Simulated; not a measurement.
# AlPO4 (P3_121): the host for defect calculations, part 2 of 3

Aim: the runs on the perfect crystal AlPO4 (P3_121) that a defect calculation needs first.

Plane-wave PAW DFT, LDA; single point of the host's primitive cell on a dense mesh (the session's first sound run).

So far: Set-up; Primitive cell on a dense mesh; Self-consistent run.

### 4. Defect free supercell relaxed from its symmetric sites

This cell, the one that will hold the defects, is built from the relaxed host. Its coarser k-points can move the atoms a little, so it is relaxed from the symmetric sites, as the reference for the test of stability.

This step: plane-wave PAW DFT, LDA; relaxation of the defect-free supercell from its symmetric sites.

pristine.symmetric/input.yaml

```yaml
crystal:
  lattice:
    - [7.3282599497, 4.2309729117, 0.0]
    - [-7.3282599991, 4.2309728261, 0.0]
    - [0.0, 0.0, 10.8476366145]
  atoms:
    - { symbol: Al, position: [0.1538190875, 0.8461809125, 0.3333333333] }
    - { symbol: Al, position: [0.4871524208, 0.5128475792, 0.3333333333] }
    - { symbol: Al, position: [0.8204857542, 0.1795142458, 0.3333333333] }
    - { symbol: Al, position: [0.1538190875, 0.307638175, 0.6666666667] }
    - { symbol: Al, position: [0.4871524208, 0.9743048417, 0.6666666667] }
    - { symbol: Al, position: [0.8204857542, 0.6409715083, 0.6666666667] }
    - { symbol: Al, position: [0.0256951583, 0.5128475792, 0.0] }
    - { symbol: Al, position: [0.3590284917, 0.1795142458, 0.0] }
    - { symbol: Al, position: [0.692361825, 0.8461809125, 0.0] }
    - { symbol: P, position: [0.153520982, 0.846479018, 0.8333333333] }
    - { symbol: P, position: [0.4868543153, 0.5131456847, 0.8333333333] }
    - { symbol: P, position: [0.8201876487, 0.1798123513, 0.8333333333] }
    - { symbol: P, position: [0.153520982, 0.307041964, 0.1666666667] }
    - { symbol: P, position: [0.4868543153, 0.9737086307, 0.1666666667] }
    - { symbol: P, position: [0.8201876487, 0.6403752973, 0.1666666667] }
    - { symbol: P, position: [0.0262913693, 0.5131456847, 0.5] }
    - { symbol: P, position: [0.3596247027, 0.1798123513, 0.5] }
    - { symbol: P, position: [0.692958036, 0.846479018, 0.5] }
    - { symbol: O, position: [0.2257587478, 0.1851969331, 0.1197085146] }
    - { symbol: O, position: [0.5590920811, 0.8518635998, 0.1197085146] }
    - { symbol: O, position: [0.8924254144, 0.5185302665, 0.1197085146] }
    - { symbol: O, position: [0.1481364002, 0.7072284814, 0.4530418479] }
    - { symbol: O, position: [0.4814697335, 0.3738951481, 0.4530418479] }
    - { symbol: O, position: [0.8148030669, 0.0405618147, 0.4530418479] }
    - { symbol: O, position: [0.2927715186, 0.4409079189, 0.7863751813] }
    - { symbol: O, position: [0.6261048519, 0.1075745856, 0.7863751813] }
    - { symbol: O, position: [0.9594381853, 0.7742412522, 0.7863751813] }
    - { symbol: O, position: [0.1481364002, 0.4409079189, 0.5469581521] }
    - { symbol: O, position: [0.4814697335, 0.1075745856, 0.5469581521] }
    - { symbol: O, position: [0.8148030669, 0.7742412522, 0.5469581521] }
    - { symbol: O, position: [0.2927715186, 0.8518635998, 0.2136248187] }
    - { symbol: O, position: [0.6261048519, 0.5185302665, 0.2136248187] }
    - { symbol: O, position: [0.9594381853, 0.1851969331, 0.2136248187] }
    - { symbol: O, position: [0.2257587478, 0.0405618147, 0.8802914854] }
    - { symbol: O, position: [0.5590920811, 0.7072284814, 0.8802914854] }
    - { symbol: O, position: [0.8924254144, 0.3738951481, 0.8802914854] }
    - { symbol: O, position: [0.2386817432, 0.0623713767, 0.3942738334] }
    - { symbol: O, position: [0.5720150766, 0.7290380433, 0.3942738334] }
    - { symbol: O, position: [0.9053484099, 0.39570471, 0.3942738334] }
    - { symbol: O, position: [0.2709619567, 0.8429770333, 0.7276071667] }
    - { symbol: O, position: [0.60429529, 0.5096437, 0.7276071667] }
    - { symbol: O, position: [0.9376286233, 0.1763103667, 0.7276071667] }
    - { symbol: O, position: [0.1570229667, 0.4279849234, 0.0609405] }
    - { symbol: O, position: [0.4903563, 0.0946515901, 0.0609405] }
    - { symbol: O, position: [0.8236896333, 0.7613182568, 0.0609405] }
    - { symbol: O, position: [0.2709619567, 0.4279849234, 0.2723928333] }
    - { symbol: O, position: [0.60429529, 0.0946515901, 0.2723928333] }
    - { symbol: O, position: [0.9376286233, 0.7613182568, 0.2723928333] }
    - { symbol: O, position: [0.1570229667, 0.7290380433, 0.9390595] }
    - { symbol: O, position: [0.4903563, 0.39570471, 0.9390595] }
    - { symbol: O, position: [0.8236896333, 0.0623713767, 0.9390595] }
    - { symbol: O, position: [0.2386817432, 0.1763103667, 0.6057261666] }
    - { symbol: O, position: [0.5720150766, 0.8429770333, 0.6057261666] }
    - { symbol: O, position: [0.9053484099, 0.5096437, 0.6057261666] }
basis:
  ecutwfc: 420
  xc_grid: 2
hamiltonian:
  xc: lda
kpoints:
  mp_grid: { grid: [1, 1, 1] }
scf:
  occupations: { method: fermi_dirac, width: 0.01 }
  max_iter: 80
output:
  forces: true
relax:
  f_tol: 0.01
  max_steps: 60
  escape_saddle: false
checkpoint:
  write: "../pristine.symmetric.run"
  compress: false
  write_wavefunctions: false
  write_every: 100000
```

Command:

```
$ dft run input.yaml --threads 4 --pin off --max-ram 7536MiB --backend cpu --events-out ev --progress --plain --runs-dir out
```

Numbers of over 12 decimals in the logs are rounded to 6 here.

The log of the run:

```text
[... repeated set-up lines and file paths are left out, and long positions are rounded to six places ...]
[...]
Crystal: 54 atoms, lattice volume = 672.676 Å³
Basis set: ecut = 420 eV, 13135 PW (Γ), exchange–correlation on 120×120×150 points (8 copies of the dense FFT grid, shifted against one another)
Bands: 198, of which v1, the nominal top of the filled ones, is band 144 counted from 1 (143 counted from 0)
Symmetry: 18 space group operations
[...]
k-points: 1
[...]
SCF iter   1: F=—  HF=-31193.953038 eV  |F-HF|=—  |Δ(HF+E_count)|=         —  Δρ=1.34e-2  dr2=1.08e0  ethr=1.77e-3  ⟨swp⟩=7.0  Hψ=1036  notcnv=0  defer=28
[...]
SCF iter   7: F=-31193.620893 eV  HF=-31193.620893 eV  |F-HF|=8.56e-8  |Δ(HF+E_count)|=   4.44e-6  Δρ=7.59e-6  dr2=2.83e-7  ethr=8.68e-10  ⟨swp⟩=3.0  Hψ=736  notcnv=0
SCF 1 converged in 7 iterations: F = -31193.620893 eV  dr2 = 2.83e-7
[...]
relax step   1: F+E_penalty+E_count = -31193.62089279 eV  Δ(F+E_penalty+E_count) = +0.000e0 eV  max|allowed force component| = 1.248e-2 eV/Å  Δτ_max = 0.0000 Å  (7 SCF iters, dr2 threshold 2.50e-6 eV, accepted)
[... the SCF cycles and remarks between the steps are left out from here to the last step ...]
relax step   2: F+E_penalty+E_count = -31193.62109608 eV  Δ(F+E_penalty+E_count) = -2.033e-4 eV  max|allowed force component| = 1.098e-2 eV/Å  Δτ_max = 0.0005 Å  (4 SCF iters, accepted)
relax step   3: F+E_penalty+E_count = -31193.62143322 eV  Δ(F+E_penalty+E_count) = -3.371e-4 eV  max|allowed force component| = 2.057e-2 eV/Å  Δτ_max = 0.0025 Å  (5 SCF iters, accepted)
relax step   4: F+E_penalty+E_count = -31193.62148915 eV  Δ(F+E_penalty+E_count) = -5.593e-5 eV  max|allowed force component| = 5.515e-3 eV/Å  Δτ_max = 0.0013 Å  (4 SCF iters, dr2 threshold 3.27e-7 eV, accepted)
iter 1 solved again at ethr=8.49e-11 eV; its pass at ethr=3.10e-3 eV (dr2=2.44e-7 eV) is discarded
[...]
SCF iter   2: F=-31193.621489 eV  HF=-31193.621489 eV  |F-HF|=6.22e-9  |Δ(HF+E_count)|=   2.21e-8  Δρ=3.63e-6  dr2=8.56e-8  ethr=3.47e-11  ⟨swp⟩=3.0  Hψ=595  notcnv=0
SCF 5 converged in 2 iterations: F = -31193.621489 eV  dr2 = 8.56e-8
relax step   5: F+E_penalty+E_count = -31193.62148918 eV  Δ(F+E_penalty+E_count) = -2.781e-8 eV  max|allowed force component| = 5.507e-3 eV/Å  Δτ_max = 0.0000 Å  (2 SCF iters, accepted)
SCF converged after 2 iterations
Free energy (F): -31193.621489 eV
[...]
Internal energy: -31193.621489 eV  (E = F + TS)
E sigma→0 (E₀):  -31193.621489 eV
Fermi energy:    5.135386 eV
[...]
--- Forces (eV/Å), atoms counted from 1 ---
  atom   1  Al    -0.00484306    -0.00000000    -0.00000000
  atom   2  Al    -0.00484306    -0.00000000    -0.00000000
  atom   3  Al    -0.00484306    -0.00000000    -0.00000000
  atom   4  Al     0.00242153    -0.00419421     0.00000000
  atom   5  Al     0.00242153    -0.00419421     0.00000000
  atom   6  Al     0.00242153    -0.00419421     0.00000000
  atom   7  Al     0.00242153     0.00419421    -0.00000000
  atom   8  Al     0.00242153     0.00419421    -0.00000000
  atom   9  Al     0.00242153     0.00419421    -0.00000000
  atom  10  P     -0.00090263    -0.00000000    -0.00000000
  atom  11  P     -0.00090263    -0.00000000    -0.00000000
  atom  12  P     -0.00090263    -0.00000000    -0.00000000
  atom  13  P      0.00045132    -0.00078170     0.00000000
  atom  14  P      0.00045132    -0.00078170     0.00000000
  atom  15  P      0.00045132    -0.00078170     0.00000000
  atom  16  P      0.00045132     0.00078170    -0.00000000
  atom  17  P      0.00045132     0.00078170    -0.00000000
  atom  18  P      0.00045132     0.00078170    -0.00000000
  atom  19  O     -0.00062868     0.00238309     0.00172406
  atom  20  O     -0.00062868     0.00238309     0.00172406
  atom  21  O     -0.00062868     0.00238309     0.00172406
  atom  22  O     -0.00174948    -0.00173600     0.00172406
  atom  23  O     -0.00174948    -0.00173600     0.00172406
  atom  24  O     -0.00174948    -0.00173600     0.00172406
  atom  25  O      0.00237815    -0.00064709     0.00172406
  atom  26  O      0.00237815    -0.00064709     0.00172406
  atom  27  O      0.00237815    -0.00064709     0.00172406
  atom  28  O     -0.00062868    -0.00238309    -0.00172406
  atom  29  O     -0.00062868    -0.00238309    -0.00172406
  atom  30  O     -0.00062868    -0.00238309    -0.00172406
  atom  31  O     -0.00174948     0.00173600    -0.00172406
  atom  32  O     -0.00174948     0.00173600    -0.00172406
  atom  33  O     -0.00174948     0.00173600    -0.00172406
  atom  34  O      0.00237815     0.00064709    -0.00172406
  atom  35  O      0.00237815     0.00064709    -0.00172406
  atom  36  O      0.00237815     0.00064709    -0.00172406
  atom  37  O      0.00550668    -0.00016988    -0.00320456
  atom  38  O      0.00550668    -0.00016988    -0.00320456
  atom  39  O      0.00550668    -0.00016988    -0.00320456
  atom  40  O     -0.00260622     0.00485386    -0.00320456
  atom  41  O     -0.00260622     0.00485386    -0.00320456
  atom  42  O     -0.00260622     0.00485386    -0.00320456
  atom  43  O     -0.00290046    -0.00468398    -0.00320456
  atom  44  O     -0.00290046    -0.00468398    -0.00320456
  atom  45  O     -0.00290046    -0.00468398    -0.00320456
  atom  46  O      0.00550668     0.00016988     0.00320456
  atom  47  O      0.00550668     0.00016988     0.00320456
  atom  48  O      0.00550668     0.00016988     0.00320456
  atom  49  O     -0.00260622    -0.00485386     0.00320456
  atom  50  O     -0.00260622    -0.00485386     0.00320456
  atom  51  O     -0.00260622    -0.00485386     0.00320456
  atom  52  O     -0.00290046     0.00468398     0.00320456
  atom  53  O     -0.00290046     0.00468398     0.00320456
  atom  54  O     -0.00290046     0.00468398     0.00320456
  max |Σ_I F_I| component: 6.51e-18 eV/Å
--- Relaxed structure (5 steps of the walk, 5 accepted, 0 SCFs on fresh bases) ---
  F+E_penalty+E_count = -31193.62148918 eV   max|allowed force component| = 5.507e-3 eV/Å
  atoms:
    - { symbol: Al, position: [0.153901, 0.846099, 0.333333] }
    - { symbol: Al, position: [0.487234, 0.512766, 0.333333] }
    - { symbol: Al, position: [0.820567, 0.179433, 0.333333] }
    - { symbol: Al, position: [0.153901, 0.307802, 0.666667] }
    - { symbol: Al, position: [0.487234, 0.974468, 0.666667] }
    - { symbol: Al, position: [0.820567, 0.641135, 0.666667] }
    - { symbol: Al, position: [0.025532, 0.512766, 0] }
    - { symbol: Al, position: [0.358865, 0.179433, 0] }
    - { symbol: Al, position: [0.692198, 0.846099, 0] }
    - { symbol: P, position: [0.153564, 0.846436, 0.833333] }
    - { symbol: P, position: [0.486898, 0.513102, 0.833333] }
    - { symbol: P, position: [0.820231, 0.179769, 0.833333] }
    - { symbol: P, position: [0.153564, 0.307128, 0.166667] }
    - { symbol: P, position: [0.486898, 0.973795, 0.166667] }
    - { symbol: P, position: [0.820231, 0.640462, 0.166667] }
    - { symbol: P, position: [0.026205, 0.513102, 0.5] }
    - { symbol: P, position: [0.359538, 0.179769, 0.5] }
    - { symbol: P, position: [0.692872, 0.846436, 0.5] }
    - { symbol: O, position: [0.225488, 0.185214, 0.119455] }
    - { symbol: O, position: [0.558821, 0.851881, 0.119455] }
    - { symbol: O, position: [0.892154, 0.518547, 0.119455] }
    - { symbol: O, position: [0.148119, 0.706940, 0.452788] }
    - { symbol: O, position: [0.481453, 0.373607, 0.452788] }
    - { symbol: O, position: [0.814786, 0.040274, 0.452788] }
    - { symbol: O, position: [0.293060, 0.441179, 0.786121] }
    - { symbol: O, position: [0.626393, 0.107846, 0.786121] }
    - { symbol: O, position: [0.959726, 0.774512, 0.786121] }
    - { symbol: O, position: [0.148119, 0.441179, 0.547212] }
    - { symbol: O, position: [0.481453, 0.107846, 0.547212] }
    - { symbol: O, position: [0.814786, 0.774512, 0.547212] }
    - { symbol: O, position: [0.293060, 0.851881, 0.213879] }
    - { symbol: O, position: [0.626393, 0.518547, 0.213879] }
    - { symbol: O, position: [0.959726, 0.185214, 0.213879] }
    - { symbol: O, position: [0.225488, 0.040274, 0.880545] }
    - { symbol: O, position: [0.558821, 0.706940, 0.880545] }
    - { symbol: O, position: [0.892154, 0.373607, 0.880545] }
    - { symbol: O, position: [0.238528, 0.062075, 0.394418] }
    - { symbol: O, position: [0.571861, 0.728742, 0.394418] }
    - { symbol: O, position: [0.905195, 0.395409, 0.394418] }
    - { symbol: O, position: [0.271258, 0.843119, 0.727751] }
    - { symbol: O, position: [0.604591, 0.509786, 0.727751] }
    - { symbol: O, position: [0.937925, 0.176453, 0.727751] }
    - { symbol: O, position: [0.156881, 0.428139, 0.061085] }
    - { symbol: O, position: [0.490214, 0.094805, 0.061085] }
    - { symbol: O, position: [0.823547, 0.761472, 0.061085] }
    - { symbol: O, position: [0.271258, 0.428139, 0.272249] }
    - { symbol: O, position: [0.604591, 0.094805, 0.272249] }
    - { symbol: O, position: [0.937925, 0.761472, 0.272249] }
    - { symbol: O, position: [0.156881, 0.728742, 0.938915] }
    - { symbol: O, position: [0.490214, 0.395409, 0.938915] }
    - { symbol: O, position: [0.823547, 0.062075, 0.938915] }
    - { symbol: O, position: [0.238528, 0.176453, 0.605582] }
    - { symbol: O, position: [0.571861, 0.843119, 0.605582] }
    - { symbol: O, position: [0.905195, 0.509786, 0.605582] }
```

It took 9.8 s on 4 threads of Intel Xeon Platinum 8259CL at 2.50GHz (Skylake/Cascade Lake), shared host; peak memory 0.76 GiB.

Hardly anything moved in the relaxation; the energy changed by under 0.2 meV an atom.

[end of part 2 of 3]

[Logs are printed without paths, hosts, clocks, repeated set-up lines and the standing remarks that a program may print on its own settings, such as how far it seeks lower states.]

[Hosts, paths, dates, database ids (printed as entryN), source tags and the programs' standing remarks are cut or masked in the printed files.]

[Runs of the host that timed out are not shown.]

[For some hosts the program warned that the k-mesh of the response run may be too coarse for force constants and the static dielectric constant; such warnings are not always shown.]
